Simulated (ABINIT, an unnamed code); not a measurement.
# Excitons of Ca2Ge (Fm-3m): kernels and approximations, part 2 of 3

Aim: the absorption spectrum of Ca2Ge (Fm-3m) with electron-hole interaction, and what each part of the kernel does.

ABINIT 10.8.3.22 (patched build) and the unnamed code; LDA and many-body steps on it, plane waves. Known limits of the many-body steps: not at the basis limit; exchange with frozen shells missing; mesh may overstate the screening; no spin-orbit coupling; coarse k mesh; bindings not settled in the k mesh.

So far. Step 5 (Excitons): The lowest state lies at 1.113 eV, 0.038 eV under the direct gap. Step 6 (Triplet (no exchange term)): The lowest triplet lies at 1.074 eV; without spin-orbit coupling triplets are dark, so no spectrum is read.

### 7. Beyond Tamm-Dancoff

Level of this step: Bethe-Salpeter equation on LDA with a scissors shift, plane waves, norm-conserving pseudopotentials (ABINIT).

Input file run.abi:

```
acell 3*1.0 Angstrom
rprim 
  -0.000000000000 3.593705330000 3.593705330000
  3.593705330000 -0.000000000000 3.593705330000
  3.593705330000 3.593705330000 -0.000000000000
ntypat 2
znucl 20 32
natom 3
typat 1 1 2
xred 
  0.750000000000 0.750000000000 0.750000000000
  0.250000000000 0.250000000000 0.250000000000
  0.000000000000 0.000000000000 0.000000000000
pp_dirpath "pseudos"
pseudos "Ca.upf, Ge.upf"
ecut 35
ngkpt 2 2 2
nshiftk 1
shiftk 0 0 0
kptopt 1
chksymbreak 0
istwfk *1
occopt 1
irdwfk 1
optdriver 99
bs_calctype 1
mbpt_sciss 0.603 eV
bs_loband 15
nband 21
bs_exchange_term 1
bs_coulomb_term 11
bs_coupling 1
bs_algorithm 1
bs_freq_mesh 0 5 0.05 eV
zcut 0.15 eV
ecuteps 3.6
ecutwfn 17.5
inclvkb 2
irdscr 1
indata_prefix "in"
outdata_prefix "out"
tmpdata_prefix "tmp"
```

On the command line:

```bash
$ abinit run.abi > log
```

Numbers of over 12 decimals in the logs are rounded to 6 here.

The log of the run:

```text
.Version 10.8.3.22 of ABINIT. v10.8.2 released Aug 2026.

 Symmetries : space group Fm -3 m (#225); Bravais cF (face-center cubic)
[... echo of the input left out ...]
== DATASET  1 ==================================================================
-   mpi_nproc: 1, omp_nthreads: -1 (-1 if OMP is not activated)

--- !DatasetInfo
iteration_state: {dtset: 1, }
dimensions: {natom: 3, nkpt: 3, mband: 21, nsppol: 1, nspinor: 1, nspden: 1, mpw: 2200, }
cutoff_energies: {ecut:  17.5, pawecutdg:  -1.0, }
electrons: {nelect:   3.40000000E+01, charge:   0.00000000E+00, occopt:   1.00000000E+00, tsmear:   1.00000000E-02, }

 Exciton: Calculation of dielectric properties by solving the Bethe-Salpeter equation
 in frequency domain and reciprocal space on a transitions basis set.
 Based on a program developed by L. Reining, V. Olevano, F. Sottile,
 S. Albrecht, and G. Onida. Incorporated in ABINIT by M. Giantomassi.

.Using double precision arithmetic ; gwpc =  8

[... cell and pseudopotentials left out ...]
--------------------------------------------------------------------------------

 ==== K-mesh for the wavefunctions ====
 Number of points in the irreducible wedge :     3
[... list of points left out ...]
 Together with 48 symmetry operations and time-reversal symmetry
 yields     8 points in the full Brillouin Zone.

 ==== Q-mesh for the screening function ====
 Number of points in the irreducible wedge :     3
[... list of points left out ...]
 Together with 48 symmetry operations and time-reversal symmetry
 yields     8 points in the full Brillouin Zone.

 vcoul_init : cutoff-mode = AUXILIARY_FUNCTION
 q-points for optical limit:   1
     1)      0.000010    0.000020    0.000030
 setmesh: FFT mesh size selected  =    27x   27x   27
[...]
q = (  1.248047  0.000000  0.000000) [r.l.u.]
 q = (  0.000000  1.248047  0.000000) [r.l.u.]
 q = (  0.000000  0.000000  1.248047) [r.l.u.]
 q = ( -0.000000  1.080840  1.080840) [r.l.u.]
 q = (  1.080840  0.000000  1.080840) [r.l.u.]
 q = (  1.080840  1.080840  0.000000) [r.l.u.]
 Number of electrons calculated from density =   33.8139; Expected =   34.0000
 average of density, n =  0.053981
 r_s =    1.6414
 omega_plasma =   22.4118 [eV]

. Writing resonant excitonic Hamiltonian on file out_BSR; file size=   0.00 [Gb].
. Writing coupling excitonic Hamiltonian on file out_BSC; file size=   0.00 [Gb].
. Direct diagonalization of the full excitonic Hamiltonian, Matrix size= 192
. Using LAPACK sequential version to solve FHv = ev with H positive definite.
 First excitonic eigenvalue:    1.12 [eV].
 Last  excitonic eigenvalue:    6.40 [eV].

 GW  direct gap       1.15  0.00 [eV]
 EXC direct gap       1.12  0.00 [eV]
 EXC binding energy   0.04  0.00 [eV]

 Excitonic eigenvalues up to the GW energy gap [eV]
 97 (  1.12  0.00)
 98 (  1.14  0.00)
 99 (  1.14  0.00)

 Macroscopic dielectric function:
 omega [eV] <KS_RPA_nlf>  <GW_RPA_nlf>  <BSE>
   0.0000  77.3946   0.0000  45.6384   0.0000  41.2202   0.0000
   0.0500  77.7037   2.5582  45.6914   0.3385  41.2669   0.2974
   0.1000  78.6398   5.3192  45.8511   0.6837  41.4077   0.6003
[...]
0.4000  93.4489  50.1511  49.3623   3.3614  44.4886   2.9188
   0.4500  88.8001  70.3415  50.4796   4.0280  45.4640   3.4851

 Writing KS-RPA macroscopic dielectric function without local fields to file: out_RPA_NLF_MDF
 Writing GW-RPA macroscopic dielectric function without local fields to file: out_GW_NLF_MDF
 Writing EXC Macroscopic dielectric function to file: out_EXC_MDF

== END DATASET(S) ==============================================================
================================================================================

 -outvars: echo values of variables after computation  --------
           etotal      0.0000000000E+00
            nband          21
             nkpt           3
          spgroup         225
 [... the other variables as echoed above ...]

 Calculation completed.
```

This step gave:

* direct gap of the transition levels: 1.151 eV
* transitions in the window: 96
* lowest state: 1.12 eV
* binding of the lowest state below the direct gap: 0.03100 eV
* Coulomb term of one mesh cell: 0.07141 eV

The binding is 0.43 times the screened Coulomb term of one mesh cell (0.07 eV), so it is not shown settled.

The lowest state lies at 1.120 eV, 0.031 eV under the direct gap.

Mean over the three Cartesian directions of q; broadening 0.15 eV; transition window only. Limits: finite bands, cutoff and mesh; exchange with frozen shells missing; no spin-orbit coupling; coarse k mesh; exciton not shown settled in the k mesh. ε₂ against photon energy; read off at these points:

| photon energy (eV) | BSE | no electron-hole interaction | Kohn-Sham, no shift |
| --- | --- | --- | --- |
| 0.00 | 0 | 0 | 0 |
| 0.20 | 1.25 | 1.42 | 12.5 |
| 0.40 | 2.92 | 3.36 | 50.2 |
| 0.55 | 4.94 | 5.76 | 102 |
| 0.60 | 5.90 | 6.93 | 91.3 |
| 0.80 | 13.2 | 16.1 | 28.5 |
| 1.00 | 39.9 | 51.5 | 14.6 |
| 1.15 | 92.7 | 103 | 14.5 |
| 1.20 | 95.1 | 94.0 | 15.8 |
| 1.40 | 33.3 | 30.1 | 35.6 |
| 1.60 | 16.4 | 15.5 | 85.9 |
| 1.80 | 17.8 | 16.4 | 38.2 |
| 2.00 | 42.1 | 35.5 | 17.2 |
| 2.15 | 82.4 | 78.2 | 16.5 |
| 2.20 | 79.2 | 86.2 | 17.8 |
| 2.40 | 32.5 | 39.3 | 34.5 |
| 2.60 | 14.8 | 17.6 | 57.4 |
| 2.80 | 13.9 | 18.0 | 19.2 |
| 3.00 | 18.8 | 34.2 | 7.64 |
| 3.20 | 35.8 | 58.0 | 4.14 |
| 3.40 | 18.1 | 19.7 | 2.67 |
| 3.60 | 6.67 | 7.86 | 1.94 |
| 3.80 | 3.49 | 4.29 | 1.58 |
| 4.00 | 2.25 | 2.79 | 1.56 |
| 4.20 | 1.66 | 2.04 | 2.34 |
| 4.40 | 1.39 | 1.67 | 4.92 |
| 4.60 | 1.37 | 1.63 | 2.86 |
| 4.80 | 1.88 | 2.38 | 1.23 |
| 5.00 | 4.60 | 4.95 | 0.840 |

### 8. RPA with local fields (no direct term)

run.abi: that of step 7 with these lines changed.

```diff
@@ -28,8 +28,8 @@
 bs_loband 15
-nband 21
+nband 26
 bs_exchange_term 1
-bs_coulomb_term 11
-bs_coupling 1
-bs_algorithm 1
-bs_freq_mesh 0 5 0.05 eV
+bs_coulomb_term 0
+bs_coupling 0
+bs_algorithm 2
+bs_freq_mesh 0 7 0.05 eV
 zcut 0.15 eV
@@ -39,2 +39,4 @@
 irdscr 1
+bs_haydock_niter 300
+bs_haydock_tol -0.02 0
 indata_prefix "in"
```

On the command line:

```bash
$ abinit run.abi > log
```

The log of the run:

```text
.Version 10.8.3.22 of ABINIT. v10.8.2 released Aug 2026.

 Symmetries : space group Fm -3 m (#225); Bravais cF (face-center cubic)
[... echo of the input left out ...]
== DATASET  1 ==================================================================
-   mpi_nproc: 1, omp_nthreads: -1 (-1 if OMP is not activated)

--- !DatasetInfo
iteration_state: {dtset: 1, }
dimensions: {natom: 3, nkpt: 3, mband: 26, nsppol: 1, nspinor: 1, nspden: 1, mpw: 2200, }
cutoff_energies: {ecut:  17.5, pawecutdg:  -1.0, }
[...]
0.0500  79.6362   2.5600  47.3777   0.3397  41.5851   0.2508
   0.1000  80.5731   5.3226  47.5380   0.6860  41.7044   0.5060
[...]
0.4000  95.3998  50.1654  51.0607   3.3707  44.2986   2.4246
   0.4500  90.7560  70.3576  52.1812   4.0385  45.1141   2.8815

== END DATASET(S) ==============================================================
================================================================================

 -outvars: echo values of variables after computation  --------
           etotal      0.0000000000E+00
            nband          26
             nkpt           3
          spgroup         225
 [... the other variables as echoed above ...]

 Calculation completed.
```

Numbers from this step:

```
direct gap of the transition levels : 1.151 eV
transitions in the window           : 216
```

### 9. Dielectric constant by perturbation theory

This step: unnamed code; DFT, LDA, linear response to an electric field, plane waves, PAW.

The response to a uniform field gives ε∞, a yardstick for the screening that GW builds on its mesh.

Input file input.yaml:

```yaml
crystal:
  lattice:
    - [0.0, 3.59370533, 3.59370533]
    - [3.59370533, 0.0, 3.59370533]
    - [3.59370533, 3.59370533, 0.0]
  atoms:
    - { symbol: Ca, position: [0.75, 0.75, 0.75] }
    - { symbol: Ca, position: [0.25, 0.25, 0.25] }
    - { symbol: Ge, position: [0.0, 0.0, 0.0] }
kpoints:
  mp_grid: { grid: [6, 6, 6] }
hamiltonian:
  xc: lda
scf:
  occupations: { method: fixed }
dielectric: {}
```

On the command line:

```bash
$ dft run input.yaml --threads 1 --pin off --max-ram 1382MiB --backend cpu --events-out ev --progress --plain --runs-dir out
```

The log of the run:

```text
Engine: dft, aarch64-unknown-linux-gnu
Pseudopotentials: kind: paw
Pseudopotential: Ca, paw, valence charge 10, recommended cutoff 420 eV (normal), Ca.paw
Pseudopotential: Ge, paw, valence charge 14, recommended cutoff 420 eV (normal), Ge.paw
Functional definition: SPW92
  exchange = slater_x
  correlation = pw_c
Crystal: 3 atoms, lattice volume = 92.823 Å³
[...]
site 1:
         1.80552    0.00000   -0.00000
         0.00000    1.80552    0.00000
         0.00000   -0.00000    1.80552
    site 2:
        -3.61103   -0.00000    0.00000
        -0.00000   -3.61103   -0.00000
        -0.00000   -0.00000   -3.61103
  Z* charge neutrality: 1.295e-3 e pre-enforcement
  solved inside a basis spanned on kpoints, on 8×8×8 k-points, its susceptibility summed on 10×10×10: ε∞ is read to err by 4.1e-2, Z* by 1.8e-2 e (field_mesh: kpoints solves on kpoints); Z* is corrected for what the basis lacks
[key lines of the parts left out:]
SCF converged after 8 iterations
Free energy (F): -7762.847433 eV
Fermi energy:    5.542405 eV
```

Run time: 49 s. Hardware: 1 thread; peak memory 0.57 GiB.

The field response gives a mean ε∞ of 12.68, which the model screening below takes as its input.

### 10. Model screening

This step: ABINIT 10.8.3.22 (patched build); Bethe-Salpeter equation on LDA with a scissors shift, plane waves, norm-conserving pseudopotentials.

run.abi: that of step 8 with these lines changed.

```diff
@@ -30,3 +30,3 @@
 bs_exchange_term 1
-bs_coulomb_term 0
+bs_coulomb_term 21
 bs_coupling 0
@@ -38,3 +38,4 @@
 inclvkb 2
-irdscr 1
+mdf_epsinf 12.68
+irdden 1
 bs_haydock_niter 300
```

On the command line:

```bash
$ abinit run.abi > log
```

The log of the run:

```text
.Version 10.8.3.22 of ABINIT. v10.8.2 released Aug 2026.

 Symmetries : space group Fm -3 m (#225); Bravais cF (face-center cubic)
[... echo of the input left out ...]
== DATASET  1 ==================================================================
-   mpi_nproc: 1, omp_nthreads: -1 (-1 if OMP is not activated)

--- !DatasetInfo
iteration_state: {dtset: 1, }
dimensions: {natom: 3, nkpt: 3, mband: 26, nsppol: 1, nspinor: 1, nspden: 1, mpw: 2200, }
cutoff_energies: {ecut:  17.5, pawecutdg:  -1.0, }
[...]
0.0500  79.6362   2.5600  47.3777   0.3397  53.2822   0.5616
   0.1000  80.5731   5.3226  47.5380   0.6860  53.5392   1.1393
[...]
0.4000  95.3998  50.1654  51.0607   3.3707  59.3867   6.2236
   0.4500  90.7560  70.3576  52.1812   4.0385  61.3197   7.7245

== END DATASET(S) ==============================================================
================================================================================

 -outvars: echo values of variables after computation  --------
           etotal      0.0000000000E+00
            nband          26
             nkpt           3
          spgroup         225
 [... the other variables as echoed above ...]

 Calculation completed.
```

This step gave:

```yaml
direct_gap_of_the_transition_levels: 1.151 eV
transitions_in_the_window: 216
coulomb_term_of_one_mesh_cell: 0.3562 eV
```

### 11. Empty states on the mesh, 4×4×4 mesh, 32 bands

This step: DFT, LDA, plane waves, norm-conserving pseudopotentials.

Input file run.abi:

```
acell 3*1.0 Angstrom
rprim 
  -0.000000000000 3.593705330000 3.593705330000
  3.593705330000 -0.000000000000 3.593705330000
  3.593705330000 3.593705330000 -0.000000000000
ntypat 2
znucl 20 32
natom 3
typat 1 1 2
xred 
  0.750000000000 0.750000000000 0.750000000000
  0.250000000000 0.250000000000 0.250000000000
  0.000000000000 0.000000000000 0.000000000000
pp_dirpath "pseudos"
pseudos "Ca.upf, Ge.upf"
ecut 35
ngkpt 4 4 4
nshiftk 1
shiftk 0.11 0.21 0.31
kptopt 3
chksymbreak 0
iscf -2
irdden 1
istwfk *1
nband 32
nbdbuf 4
tolwfr 1e-09
nstep 60
prtvol 0
indata_prefix "in"
outdata_prefix "out"
tmpdata_prefix "tmp"
```

On the command line:

```bash
$ abinit run.abi > log
```

The log of the run:

```text
.Version 10.8.3.22 of ABINIT. v10.8.2 released Aug 2026.

 Symmetries : space group Fm -3 m (#225); Bravais cF (face-center cubic)
[... echo of the input left out ...]
== DATASET  1 ==================================================================
-   mpi_nproc: 1, omp_nthreads: -1 (-1 if OMP is not activated)

--- !DatasetInfo
iteration_state: {dtset: 1, }
dimensions: {natom: 3, nkpt: 64, mband: 32, nsppol: 1, nspinor: 1, nspden: 1, mpw: 6207, }
cutoff_energies: {ecut:  35.0, pawecutdg:  -1.0, }
[...]
0.11237    0.17702    0.19330    0.19358    0.30123    0.30180    0.30435    0.32004
   0.32501    0.32845    0.33425    0.34175    0.34286    0.34935    0.35889    0.49271
 prteigrs : prtvol=0 or 1, do not print more k-points.

== END DATASET(S) ==============================================================
================================================================================

 -outvars: echo values of variables after computation  --------
            nband          32
             nkpt          64
          spgroup         225
 [... the other variables as echoed above ...]

 Calculation completed.
```

Numbers from this step:

| Item | Value |
| --- | --- |
| gap | 0.6422 eV |
| k of the valence top | -0.4725, -0.4475, 0.0775 |
| k of the conduction bottom | 0.0275, -0.4475, -0.4225 |
| least direct gap | 0.6474 eV |
| k points computed | 64 |
| lowest point of the top converged band, above the valence top | 5.862 eV |

On this mesh the gap is 0.642 eV.

### 12. Denser, shifted k mesh (4×4×4)

This step: Bethe-Salpeter equation on LDA with a scissors shift, plane waves, norm-conserving pseudopotentials.

run.abi: that of step 11 with these lines changed.

```diff
@@ -21,10 +21,23 @@
 chksymbreak 0
-iscf -2
+istwfk *1
+occopt 1
+irdwfk 1
+optdriver 99
+bs_calctype 1
+mbpt_sciss 0.603 eV
+bs_loband 15
+nband 27
+bs_exchange_term 1
+bs_coulomb_term 21
+bs_coupling 0
+bs_algorithm 2
+bs_freq_mesh 0 7 0.05 eV
+zcut 0.15 eV
+ecuteps 3
+ecutwfn 17.5
+inclvkb 2
+mdf_epsinf 12.68
 irdden 1
-istwfk *1
-nband 32
-nbdbuf 4
-tolwfr 1e-09
-nstep 60
-prtvol 0
+bs_haydock_niter 300
+bs_haydock_tol -0.02 0
 indata_prefix "in"
```

On the command line:

```bash
$ abinit run.abi > log
```

The log of the run:

```text
.Version 10.8.3.22 of ABINIT. v10.8.2 released Aug 2026.

 Symmetries : space group Fm -3 m (#225); Bravais cF (face-center cubic)
[... echo of the input left out ...]
== DATASET  1 ==================================================================
-   mpi_nproc: 1, omp_nthreads: -1 (-1 if OMP is not activated)

--- !DatasetInfo
iteration_state: {dtset: 1, }
dimensions: {natom: 3, nkpt: 64, mband: 27, nsppol: 1, nspinor: 1, nspden: 1, mpw: 2203, }
cutoff_energies: {ecut:  17.5, pawecutdg:  -1.0, }
[...]
0.0500  15.9378   0.1429  12.0140   0.0338  12.3600   0.0436
   0.1000  15.9995   0.2919  12.0304   0.0679  12.3809   0.0878
[...]
0.4000  17.3739   1.9447  12.3759   0.3051  12.8295   0.4137
   0.4500  17.7583   2.5975  12.4807   0.3557  12.9688   0.4898

== END DATASET(S) ==============================================================
================================================================================

 -outvars: echo values of variables after computation  --------
           etotal      0.0000000000E+00
            nband          27
             nkpt          64
          spgroup         225
 [... the other variables as echoed above ...]

 Calculation completed.
```

This step gave:

* direct gap of the transition levels: 1.250 eV
* transitions in the window: 1920
* Coulomb term of one mesh cell: 0.1781 eV

### 13. Empty states on the mesh, 4×4×4 mesh, 32 bands

This step: DFT, LDA, plane waves, norm-conserving pseudopotentials.

run.abi: that of step 12 with these lines changed.

```diff
@@ -21,23 +21,10 @@
 chksymbreak 0
+iscf -2
+irdden 1
 istwfk *1
-occopt 1
-irdwfk 1
-optdriver 99
-bs_calctype 1
-mbpt_sciss 0.603 eV
-bs_loband 15
-nband 27
-bs_exchange_term 1
-bs_coulomb_term 21
-bs_coupling 0
-bs_algorithm 2
-bs_freq_mesh 0 7 0.05 eV
-zcut 0.15 eV
-ecuteps 3
-ecutwfn 17.5
-inclvkb 2
-mdf_epsinf 12.68
-irdden 1
-bs_haydock_niter 300
-bs_haydock_tol -0.02 0
+nband 32
+nbdbuf 4
+tolwfr 1e-09
+nstep 60
+prtvol 0
 indata_prefix "in"
```

On the command line:

```bash
$ abinit run.abi > log
```

The log of the run:

```text
.Version 10.8.3.22 of ABINIT. v10.8.2 released Aug 2026.

 Symmetries : space group Fm -3 m (#225); Bravais cF (face-center cubic)
[... echo of the input left out ...]
== DATASET  1 ==================================================================
-   mpi_nproc: 1, omp_nthreads: -1 (-1 if OMP is not activated)

--- !DatasetInfo
iteration_state: {dtset: 1, }
dimensions: {natom: 3, nkpt: 64, mband: 32, nsppol: 1, nspinor: 1, nspden: 1, mpw: 6207, }
cutoff_energies: {ecut:  35.0, pawecutdg:  -1.0, }
[...]
0.11237    0.17702    0.19330    0.19358    0.30123    0.30180    0.30435    0.32004
   0.32501    0.32845    0.33425    0.34175    0.34286    0.34935    0.35889    0.49271
 prteigrs : prtvol=0 or 1, do not print more k-points.

== END DATASET(S) ==============================================================
================================================================================

 -outvars: echo values of variables after computation  --------
            nband          32
             nkpt          64
          spgroup         225
 [... the other variables as echoed above ...]

 Calculation completed.
```

This step gave:

```yaml
gap: 0.6422 eV
k_of_the_valence_top: -0.4725, -0.4475, 0.0775
k_of_the_conduction_bottom: 0.0275, -0.4475, -0.4225
least_direct_gap: 0.6474 eV
k_points_computed: 64
lowest_point_of_the_top_converged_band_above_the_valence_top: 5.862 eV
```

On this mesh the gap is 0.642 eV.

[end of part 2 of 3]

[Paths, hosts, dates, memory and timing lines, banners, echoed tables and standing remarks are left out of the program output.]

[Logs are printed without paths, hosts, clocks, repeated set-up lines and the standing remarks that a program may print on its own settings, such as how far it seeks lower states.]

[Runs of the session that timed out or met a known fault of the program may be left out.]

[Hosts, paths, dates, database ids (printed as entryN), source tags and the programs' standing remarks are cut or masked in the printed files.]

[G0W0 gaps are taken among the corrected bands and points alone; a level outside them can change the order at an edge.]

[Where the unnamed code stands beside ABINIT at settings called matched, ABINIT's density can come from a denser mesh and the files from another edition; pairs whose starting gaps differed by over 0.03 eV were left out, so agreement reads better than it is.]
